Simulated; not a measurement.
**Where the muon stops in LaTaO4**

Aim: the sites at which an implanted muon comes to rest in LaTaO4, and what a muon-spin experiment would see there. The muon is a hydrogen atom in the runs.

Method: DFT, PBE, plane-wave PAW, PAW set soft_1, spin-polarised where the cell is neutral, scalar-relativistic.

## Step 1: The starting structure

The cell holds 13 atoms: 2 Ta, 2 La, 8 O and 1 H. Its edges and angles: a = 3.946 Å, b = 5.664 Å, c = 7.613 Å, α = 90.0°, β = 75.0°, γ = 90.0°. It derives from LaTaO4. Nearest the centre at fractional (0.823, 0.121, 0.087): H13 at 0.00 Å, O7 at 2.07 Å, O5 at 2.10 Å, La3 at 2.24 Å, O6 at 2.25 Å, O10 at 2.32 Å, O8 at 2.33 Å, Ta2 at 2.47 Å. The cell carries charge +1.

As a file:

```cif
data_structure
_symmetry_space_group_name_H-M 'P 1'
_symmetry_Int_Tables_number 1
_cell_length_a 3.9461
_cell_length_b 5.6639
_cell_length_c 7.6131
_cell_angle_alpha 90.000
_cell_angle_beta 74.979
_cell_angle_gamma 90.000
_cell_volume 164.34
loop_
_atom_site_label
_atom_site_type_symbol
_atom_site_fract_x
_atom_site_fract_y
_atom_site_fract_z
_atom_site_occupancy
Ta1 Ta 0.58535 0.28430 0.82930 1
Ta2 Ta 0.41465 0.78430 0.17070 1
La3 La 0.83062 0.32230 0.33876 1
La4 La 0.16938 0.82230 0.66124 1
O5 O 0.08535 0.25000 0.82930 1
O6 O 0.91465 0.75000 0.17070 1
O7 O 0.53016 0.94190 0.93968 1
O8 O 0.46984 0.44190 0.06032 1
O9 O 0.66350 0.54820 0.67300 1
O10 O 0.33650 0.04820 0.32700 1
O11 O 0.69692 0.07670 0.60616 1
O12 O 0.30308 0.57670 0.39384 1
H13 H 0.82270 0.12118 0.08683 1
```

## Step 2: Start at (0.823, 0.121, 0.087), cell charge +1

The muon is put into a void, 2.07 Å from the nearest atom. The cell has one electron fewer, as for a bare positive muon.

input.yaml reads:

```yaml
crystal:
  lattice:
    - [-3.94615, 0.0, 0.0]
    - [0.0, 0.0, -5.66392]
    - [-1.973075, -7.352935, 0.0]
  atoms:
    - { symbol: Ta, position: [0.58535, 0.2843, 0.8293] }
    - { symbol: Ta, position: [0.41465, 0.7843, 0.1707] }
    - { symbol: La, position: [0.83062, 0.3223, 0.33876] }
    - { symbol: La, position: [0.16938, 0.8223, 0.66124] }
    - { symbol: O, position: [0.08535, 0.25, 0.8293] }
    - { symbol: O, position: [0.91465, 0.75, 0.1707] }
    - { symbol: O, position: [0.53016, 0.9419, 0.93968] }
    - { symbol: O, position: [0.46984, 0.4419, 0.06032] }
    - { symbol: O, position: [0.6635, 0.5482, 0.673] }
    - { symbol: O, position: [0.3365, 0.0482, 0.327] }
    - { symbol: O, position: [0.69692, 0.0767, 0.60616] }
    - { symbol: O, position: [0.30308, 0.5767, 0.39384] }
    - { symbol: H, position: [0.8227, 0.12118, 0.08683] }
total_charge: 1
kpoints:
  mp_grid: { grid: [3, 2, 2] }
scf:
  lower_state_search: "off"
  occupations: { method: fermi_dirac, width: 0.02 }
hamiltonian:
  xc: pbe
  pseudopotentials: { kind: paw, paw: { folder: soft_1 } }
output:
  forces: true
# [... lines on directions and stored grids left out ...]
relax:
  f_tol: 0.03
  max_steps: 35
```

The run is started by

```
$ dft run input.yaml --threads 4 --pin off --max-ram 8192MiB --backend cpu --events-out ev --progress --plain --runs-dir out
```

Numbers of over 12 decimals in the logs are rounded to 6 here.

The log of the run:

```text
Engine: dft, aarch64-unknown-linux-gnu
Pseudopotentials: kind: paw
Pseudopotential: Ta, paw, valence charge 13, recommended cutoff 420 eV (normal), soft_1/Ta.paw
Pseudopotential: La, paw, valence charge 11, recommended cutoff 420 eV (normal), soft_1/La.paw
Pseudopotential: O, paw, valence charge 6, recommended cutoff 420 eV (normal), soft_1/O.paw
Pseudopotential: H, paw, valence charge 1, recommended cutoff 420 eV (normal), soft_1/H.paw
Functional definition: PBE
  parameter kappa = 0.804
  parameter beta = 0.066725
  exchange = pbe_x(kappa = kappa, mu = beta*pi^2/3)
  correlation = pbe_c(beta = beta)
Crystal: 13 atoms, lattice volume = 164.343 Å³
Basis set: ecut = 420 eV, 3229 PW (Γ), exchange–correlation on 54×80×108 points (8 copies of the dense FFT grid, shifted against one another)
Bands: 61, of which v1, the nominal top of the filled ones, is band 48 counted from 1 (47 counted from 0)
Symmetry: 1 space group operations
Space group: P1 (ITA 1), of the structure as read, at distance tolerance 5.5e-5 Å
k-points: 8 of 12 (time reversal used)
Non-local potential: Ta, projectors of the file, l = 0: 3, l = 1: 2, l = 2: 2, l = 3: 1
Non-local potential: La, projectors of the file, l = 0: 3, l = 1: 2, l = 2: 2, l = 3: 3
Non-local potential: O, projectors of the file, l = 0: 2, l = 1: 2, l = 2: 1
Non-local potential: H, projectors of the file, l = 0: 2, l = 1: 1
PAW form: soft (Blöchl's): semilocal exchange-correlation on the pseudo side does not see the compensation charge
PAW one-centre angular grid: Ta, 590 points (default); XC on 64 Gauss nodes
PAW one-centre angular grid: La, 590 points (default); XC on 64 Gauss nodes
PAW one-centre angular grid: O, 110 points (default); XC on 64 Gauss nodes
PAW one-centre angular grid: H, 110 points (default); XC on 64 Gauss nodes
Initial density: superposition of atomic densities (chi_scale 0.1, normalization cell, long waves kept (reshape's long-wave potential 0.09 eV rms))
Initial wavefunctions: pseudopotential atomic-orbital guess
Functional: x = pbe(κ = 0.804, μ = 0.219515), c = pbe(β = 0.066725)
SCF iter   1: F=—  HF=-36951.712209 eV  |F-HF|=—  |Δ(HF+E_count)|=         —  Δρ=6.81e-2  dr2=1.28e1  ethr=3.10e-3  ⟨swp⟩=4.0  Hψ=1640  notcnv=0
preconditioner: auto → Resta (q_TF=auto, 2.494 Å⁻¹)  ε∞=7.1  [insulator: Δε(μ)=1.361 eV  Ē_g=10.194 eV  σ=0.020 eV  W_gap=1.00  n_scr=44 (ndim 8)  ℏωp=25.3 eV  f_vac=0.000  D(μ)=0.00/eV (n_scr^D=0)  ε∞_Penn≈7.1]
SCF iter   2: F=—  HF=-36949.427739 eV  |F-HF|=—  |Δ(HF+E_count)|=    2.28e0  Δρ=3.62e-2  dr2=3.07e0  ethr=3.10e-3  ⟨swp⟩=3.0  Hψ=956  notcnv=0  defer=62
SCF iter   3: F=—  HF=-36948.814537 eV  |F-HF|=—  |Δ(HF+E_count)|=   6.13e-1  Δρ=1.37e-2  dr2=6.34e-1  ethr=3.10e-3  ⟨swp⟩=5.1  Hψ=1099  notcnv=0  defer=66
[...]
relax step  10: F+E_penalty+E_count = -36952.66538814 eV  Δ(F+E_penalty+E_count) = -2.373e-2 eV  max|allowed force component| = 1.101e0 eV/Å  Δτ_max = 0.1804 Å  (7 SCF iters, dr2 threshold 1.00e-4 eV, accepted)
relax step  15: F+E_penalty+E_count = -36952.71570595 eV  Δ(F+E_penalty+E_count) = -2.815e-3 eV  max|allowed force component| = 3.364e-2 eV/Å  Δτ_max = 0.0151 Å  (6 SCF iters, dr2 threshold 1.54e-6 eV, accepted)
relax step  16: F+E_penalty+E_count = -36952.71584468 eV  Δ(F+E_penalty+E_count) = -1.387e-4 eV  max|allowed force component| = 1.890e-2 eV/Å  Δτ_max = 0.0034 Å  (6 SCF iters, accepted)
NSCF: frozen V_eff on 8 k-points
[...]
SCF converged after 6 iterations
Free energy (F): -36952.715845 eV
Harris-Foulkes:  -36952.715845 eV  (|F-HF|=6.21e-9)
Internal energy: -36952.715845 eV  (E = F + TS)
E sigma→0 (E₀):  -36952.715845 eV
Fermi energy:    11.112957 eV
[...]
--- Forces (eV/Å), atoms counted from 1 ---
  atom   1  Ta     0.01327306    -0.00609778     0.01890363
  atom   2  Ta    -0.01602498    -0.01213291     0.00629846
  atom   3  La    -0.00142039     0.00123120     0.00802361
  atom   4  La    -0.00079870     0.00367094     0.00072210
  atom   5  O     -0.01015628    -0.00222313    -0.00351173
  atom   6  O      0.00721500     0.00354531    -0.00274195
  atom   7  O      0.00984620     0.01289994    -0.00896897
  atom   8  O     -0.00212479    -0.00068215    -0.00182144
  atom   9  O     -0.00158796     0.00407214    -0.01092004
  atom  10  O      0.00077699     0.00084884    -0.00416233
  atom  11  O     -0.00098937    -0.00578038    -0.00436900
  atom  12  O      0.00448623     0.00254474    -0.00068401
  atom  13  H     -0.00249976    -0.00191041     0.00328368
  max |Σ_I F_I| component: 5.20e-5 eV/Å
--- Band table (eV; the first three rows and the last of 8) ---
  k-point 0: bands = [... 44 lower, 8.6493, 8.8395, 9.0017, 9.1811, 12.9138, 13.6799, 13.7022, 14.0633, ... 9 higher]
  k-point 1: bands = [... 44 lower, 8.5063, 8.7421, 8.9417, 9.1355, 13.1412, 13.6421, 13.7339, 13.8473, ... 9 higher]
  k-point 2: bands = [... 44 lower, 8.6762, 8.7921, 9.0007, 9.1755, 13.0797, 13.6116, 13.9248, 14.0252, ... 9 higher]
  k-point 7: bands = [... 44 lower, 8.7712, 8.9184, 9.0571, 9.2868, 13.9887, 14.0934, 14.2752, 14.3354, ... 9 higher]
--- Relaxed structure (16 steps of the walk, 14 accepted, 0 SCFs on fresh bases) ---
  F+E_penalty+E_count = -36952.71584468 eV   max|allowed force component| = 1.890e-2 eV/Å
  atoms:
    - { symbol: Ta, position: [0.576933, 0.319132, 0.826958] }
    - { symbol: Ta, position: [0.386863, 0.762644, 0.194418] }
    - { symbol: La, position: [0.833965, 0.305785, 0.329694] }
    - { symbol: La, position: [0.176345, 0.854403, 0.652573] }
    - { symbol: O, position: [0.084242, 0.258547, 0.844214] }
    - { symbol: O, position: [0.922069, 0.767446, 0.166370] }
    - { symbol: O, position: [0.578898, 0.958446, 0.956877] }
    - { symbol: O, position: [0.472638, 0.437037, 0.077610] }
    - { symbol: O, position: [0.656394, 0.592374, 0.690354] }
    - { symbol: O, position: [0.330082, 0.041289, 0.345356] }
    - { symbol: O, position: [0.697445, 0.106554, 0.611761] }
    - { symbol: O, position: [0.300901, 0.568913, 0.409552] }
    - { symbol: H, position: [0.805926, -0.00459023, -0.018907] }
```

The job ended after 46 s (4 threads of Arm Neoverse V1, shared host; peak memory 0.59 GiB).

Relaxation path:

```csv
step,energy less that of the first step (eV),largest force component (eV/Å)
1,0.0000,1.9397
2,-0.7616,1.8422
3,-1.4716,2.1995
4,-2.4289,2.2334
5,-3.3092,1.8670
6,-3.2853,7.0942
7,-3.6437,1.2459
8,-3.8107,1.5155
9,-3.8967,0.8076
10,-3.9204,1.1009
11,-3.8901,1.2781
12,-3.9309,1.1150
13,-3.9657,0.2600
14,-3.9679,0.1570
15,-3.9708,0.0336
16,-3.9709,0.0189
```

Relaxation steps 6, 11 were tried and not accepted.

The atoms that moved most (Å):

```csv
atom,dx,dy,dz,length
H13,0.275,0.777,0.712,1.090
O9,-0.006,-0.128,-0.250,0.281
O7,-0.226,-0.126,-0.094,0.276
Ta2,0.063,-0.174,0.123,0.222
Ta1,0.038,0.017,-0.197,0.202
La4,-0.010,0.064,-0.182,0.193
O11,-0.013,-0.041,-0.169,0.175
O10,-0.011,-0.135,0.039,0.141
```

The relaxed structure:

```xyz
13
Lattice="-3.9461 0.0000 0.0000 0.0000 0.0000 -5.6639 -1.9731 -7.3529 0.0000" Properties=species:S:1:pos:R:3 pbc="T T T"
Ta   -3.9083   -6.0806   -1.8075
Ta   -1.9102   -1.4295   -4.3196
La   -3.9415   -2.4242   -1.7319
La   -1.9835   -4.7983   -4.8393
O    -1.9981   -6.2075   -1.4644
O    -3.9669   -1.2233   -4.3468
O    -4.1724   -7.0359   -5.4286
O    -2.0182   -0.5707   -2.4753
O    -3.9523   -5.0761   -3.3552
O    -1.9840   -2.5394   -0.2339
O    -3.9593   -4.4982   -0.6035
O    -1.9955   -3.0114   -3.2223
H    -3.1430    0.1390    0.0260
```

Nearest to the muon at the end: O 0.98 Å, O 1.98 Å, O 2.05 Å, Ta 2.39 Å, Ta 2.47 Å, La 2.67 Å. The second moment of the nuclear dipoles gives a zero-field width Δ of 0.128 μs⁻¹.

## Step 3: Start at (0.823, 0.121, 0.087), neutral cell

The muon is put into a void, 2.07 Å from the nearest atom. The cell keeps the electron, as for muonium.

input.yaml, as its differences from that of step 2:

```diff
@@ -18,4 +18,5 @@
     - { symbol: O, position: [0.30308, 0.5767, 0.39384] }
-    - { symbol: H, position: [0.8227, 0.12118, 0.08683] }
-total_charge: 1
+    - { symbol: H, position: [0.8227, 0.12118, 0.08683], spin: 0.8 }
+magnetization:
+  spin_polarized: true
 kpoints:
```

The log of the run:

```text
[...]
Crystal: 13 atoms, lattice volume = 164.343 Å³
Basis set: ecut = 420 eV, 3229 PW (Γ), exchange–correlation on 54×80×108 points (8 copies of the dense FFT grid, shifted against one another)
Bands: 62, of which v1, the nominal top of the filled ones, is band 49 counted from 1 (48 counted from 0)
Symmetry: 1 space group operations
[...]
k-points: 8 of 12 (time reversal used)
[...]
Starting moments: Σ|m| = 0.8 μB on 1 of 13 sites
[...]
SCF iter   1: F=—  HF=-36940.473817 eV  |F-HF|=—  |Δ(HF+E_count)|=         —  Δρ=3.00e-2 (↑3.00e-2 ↓2.76e-2)  dr2=1.02e1  dr2_m=3.92e-2  M=1.000 μB ∫|m|=1.003 μB  β_m=0.30  ethr=3.10e-3  ⟨swp⟩=5.8  Hψ=3408  notcnv=0
[...]
spin=Collinear: Resta preconditioning applied to the charge; magnetization (m = ρ↑ − ρ↓) channel mixes plain (no charge-response kernel on spin).
[...]
max |Σ_I F_I| component: 2.52e-5 eV/Å
--- Band table (eV; the first three rows and the last of 16) ---
[...]
--- Relaxed structure (7 steps of the walk, 7 accepted, 0 SCFs on fresh bases) ---
  F+E_penalty+E_count = -36938.89350721 eV   max|allowed force component| = 2.149e-2 eV/Å
  atoms:
    - { symbol: Ta, position: [0.574100, 0.286942, 0.831177] }
    - { symbol: Ta, position: [0.404069, 0.786446, 0.173367] }
    - { symbol: La, position: [0.815659, 0.335621, 0.349202] }
    - { symbol: La, position: [0.161825, 0.835526, 0.656051] }
    - { symbol: O, position: [0.079965, 0.246525, 0.819372] }
    - { symbol: O, position: [0.902441, 0.733874, 0.175092] }
    - { symbol: O, position: [0.519899, 0.937590, 0.938373] }
    - { symbol: O, position: [0.458594, 0.439902, 0.061909] }
    - { symbol: O, position: [0.652006, 0.553157, 0.675576] }
    - { symbol: O, position: [0.323500, 0.049317, 0.332577] }
    - { symbol: O, position: [0.688343, 0.075375, 0.602771] }
    - { symbol: O, position: [0.289297, 0.577827, 0.401297] }
    - { symbol: H, position: [0.953001, 0.109878, 0.070065] }
[key lines of the parts left out:]
SCF converged after 6 iterations
Magnetization: 1.0000 μB (49.0000 up, 48.0000 down)
Free energy (F): -36938.893507 eV
Fermi energy:    11.132754 eV
```

Run time: 37 s. Hardware: 4 threads; peak memory 0.64 GiB; 2.3 min of CPU time.

The steps of the relaxation:

```csv
step,energy less that of the first step (eV),largest force component (eV/Å)
1,0.0000,0.6513
2,-0.1416,0.8143
3,-0.2069,0.3326
4,-0.2286,0.2407
5,-0.2360,0.1340
6,-0.2375,0.0494
7,-0.2377,0.0215
```

The atoms that moved most (Å):

```csv
atom,dx,dy,dz,length
H13,-0.481,0.123,0.064,0.501
La3,0.038,-0.077,-0.075,0.114
O6,0.040,-0.032,0.091,0.105
La4,0.040,0.038,-0.075,0.093
O5,0.041,0.073,0.020,0.086
O12,0.040,-0.055,-0.006,0.068
O10,0.040,-0.041,-0.006,0.058
O9,0.040,-0.019,-0.028,0.053
```

Final coordinates:

```xyz
13
Lattice="-3.9461 0.0000 0.0000 0.0000 0.0000 -5.6639 -1.9731 -7.3529 0.0000" Properties=species:S:1:pos:R:3 pbc="T T T"
Ta   -3.9055   -6.1116   -1.6252
Ta   -1.9366   -1.2748   -4.4544
La   -3.9077   -2.5677   -1.9009
La   -1.9330   -4.8239   -4.7324
O    -1.9322   -6.0248   -1.3963
O    -3.9066   -1.2874   -4.1566
O    -3.9031   -6.8998   -5.3104
O    -1.9318   -0.4552   -2.4916
O    -3.9059   -4.9675   -3.1330
O    -1.9328   -2.4454   -0.2793
O    -3.9056   -4.4321   -0.4269
O    -1.9334   -2.9507   -3.2728
H    -3.8989   -0.5152   -0.6223
```

Nearest to the muon at the end: O 2.00 Å, O 2.27 Å, O 2.40 Å, La 2.42 Å, O 2.71 Å, O 2.78 Å. The cell's moment is 1.00 μB; no contact coupling was obtained.

## Step 4: Start at (0.299, 0.178, 0.741), cell charge +1

The muon is put 1.02 Å from its nearest atom, a rough guess at a bonding site. The cell has one electron fewer, as for a bare positive muon.

input.yaml, as its differences from that of step 3:

```diff
@@ -18,5 +18,4 @@
     - { symbol: O, position: [0.30308, 0.5767, 0.39384] }
-    - { symbol: H, position: [0.8227, 0.12118, 0.08683], spin: 0.8 }
-magnetization:
-  spin_polarized: true
+    - { symbol: H, position: [0.29867, 0.1781, 0.74128] }
+total_charge: 1
 kpoints:
@@ -31,3 +30,2 @@
   forces: true
-# [... lines on directions and stored grids left out ...]
 relax:
```

The log of the run:

```text
[...]
Crystal: 13 atoms, lattice volume = 164.343 Å³
Basis set: ecut = 420 eV, 3229 PW (Γ), exchange–correlation on 54×80×108 points (8 copies of the dense FFT grid, shifted against one another)
Bands: 61, of which v1, the nominal top of the filled ones, is band 48 counted from 1 (47 counted from 0)
Symmetry: 1 space group operations
[...]
k-points: 8 of 12 (time reversal used)
[...]
SCF iter   1: F=—  HF=-36952.145623 eV  |F-HF|=—  |Δ(HF+E_count)|=         —  Δρ=6.80e-2  dr2=1.14e1  ethr=3.10e-3  ⟨swp⟩=6.4  Hψ=1872  notcnv=0
[...]
SCF iter   9: F=-36949.474344 eV  HF=-36949.474342 eV  |F-HF|=1.29e-6  |Δ(HF+E_count)|=   1.17e-5  Δρ=5.94e-5  dr2=5.96e-6  ethr=2.34e-8  ⟨swp⟩=5.0  Hψ=1938  notcnv=0
SCF 1 converged in 9 iterations: F = -36949.474344 eV  dr2 = 5.96e-6
[...]
atom  11  O     -0.00041254    -0.00404379    -0.00087945
  atom  12  O      0.00066540     0.00568524     0.00131224
  atom  13  H      0.00029524     0.01221277    -0.00084278
  max |Σ_I F_I| component: 8.12e-5 eV/Å
--- Relaxed structure (14 steps of the walk, 13 accepted, 0 SCFs on fresh bases) ---
  F+E_penalty+E_count = -36952.04469343 eV   max|allowed force component| = 1.315e-2 eV/Å
  atoms:
    - { symbol: Ta, position: [0.591652, 0.274089, 0.842706] }
    - { symbol: Ta, position: [0.421876, 0.763296, 0.182335] }
    - { symbol: La, position: [0.841682, 0.304056, 0.342521] }
    - { symbol: La, position: [0.184819, 0.815641, 0.655978] }
    - { symbol: O, position: [0.120103, 0.273611, 0.785778] }
    - { symbol: O, position: [0.926179, 0.719171, 0.173862] }
    - { symbol: O, position: [0.534309, 0.948670, 0.958239] }
    - { symbol: O, position: [0.474795, 0.411267, 0.076454] }
    - { symbol: O, position: [0.666254, 0.548268, 0.693468] }
    - { symbol: O, position: [0.340412, 0.021258, 0.345055] }
    - { symbol: O, position: [0.705788, 0.069984, 0.614203] }
    - { symbol: O, position: [0.306726, 0.546228, 0.412695] }
    - { symbol: H, position: [0.184076, 0.329361, 0.657986] }
[key lines of the parts left out:]
SCF converged after 6 iterations
Free energy (F): -36952.044693 eV
Fermi energy:    11.111821 eV
```

Elapsed: 29 s, on 4 threads; peak memory 0.54 GiB.

(Continued in part 2 of 2.)

[Logs are printed without paths, hosts, clocks, repeated set-up lines and the standing remarks that a program may print on its own settings, such as how far it seeks lower states.]

[Hosts, paths, dates, database ids (printed as entryN), source tags and the programs' standing remarks are cut or masked in the printed files.]
